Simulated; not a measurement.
# Ce: pressure against volume, fitted and tested on a withheld row

System: Ce, 1 Ce in the cell, space group Fm-3m. From the study “Ce (Fm-3m): phonons against volume”.

Method: DFT PBE, scalar-relativistic, plane waves, PAW. Settings shared by all rows: cutoff 420 eV, 16×16×16 k-mesh, Methfessel-Paxton occupations, smearing width 0.15 eV. This run has no spin polarisation, although Ce can carry a moment. The run has no spin polarisation although the cell holds an element with an open d or f shell; a magnetic state could change the volume and the force constants.

Each row is one run; the cell is scaled evenly and the fractional positions agree within 0.0002.

Results; the value marked ? is withheld (times on 4 threads of Arm Neoverse V2, shared host):

```
volume (Å³/atom)  pressure (GPa)   time
          25.631           1.320  1.1 s
          26.028           0.634  1.2 s
           26.82          -0.585  1.2 s
          27.217               ?  1.1 s
          27.745          -1.779  1.3 s
```

**Question.** Choose a law, fit it, and give the withheld pressure (volume = 27.217 Å³/atom).

**Law.** The bulk modulus is B = −dP/d ln V, and it changes with volume, so the pressure is fitted as a parabola in u = ln(V/26.82). In symbols, P = c0 + c1 u + c2 u², with pressure in GPa.

**Fit.** Least squares on 4 rows gives c0 = -0.58528, c1 = -38.1159 and c2 = 85.9192.

```
volume (Å³/atom)          u  computed      fit  computed − fit
          25.631  -0.045345     1.320   1.3198          0.0002
          26.028  -0.029975     0.634   0.6344         -0.0004
           26.82          0    -0.585  -0.5853          0.0003
          27.745   0.033908    -1.779  -1.7789         -0.0001
```

At V = 26.82, where u = 0, the slope gives B = −dP/d ln V = 38.1 GPa. The fit crosses zero pressure at u = -0.0149, V = 26.42 Å³/atom.

**Prediction.** At volume = 27.217 Å³/atom, u = 0.014694, so the law predicts -1.1268 GPa. The computed value is -1.123 GPa, 0.0038 above the prediction (0.3 % of it). The row lies between fitted rows, so this is an interpolation.

[Logs are printed without paths, hosts, clocks, repeated set-up lines and the standing remarks that a program may print on its own settings, such as how far it seeks lower states.]

[Hosts, paths, dates, database ids (printed as entryN), source tags and the programs' standing remarks are cut or masked in the printed files.]

[A step with changed settings may run another functional than the one named; its input shows which.]
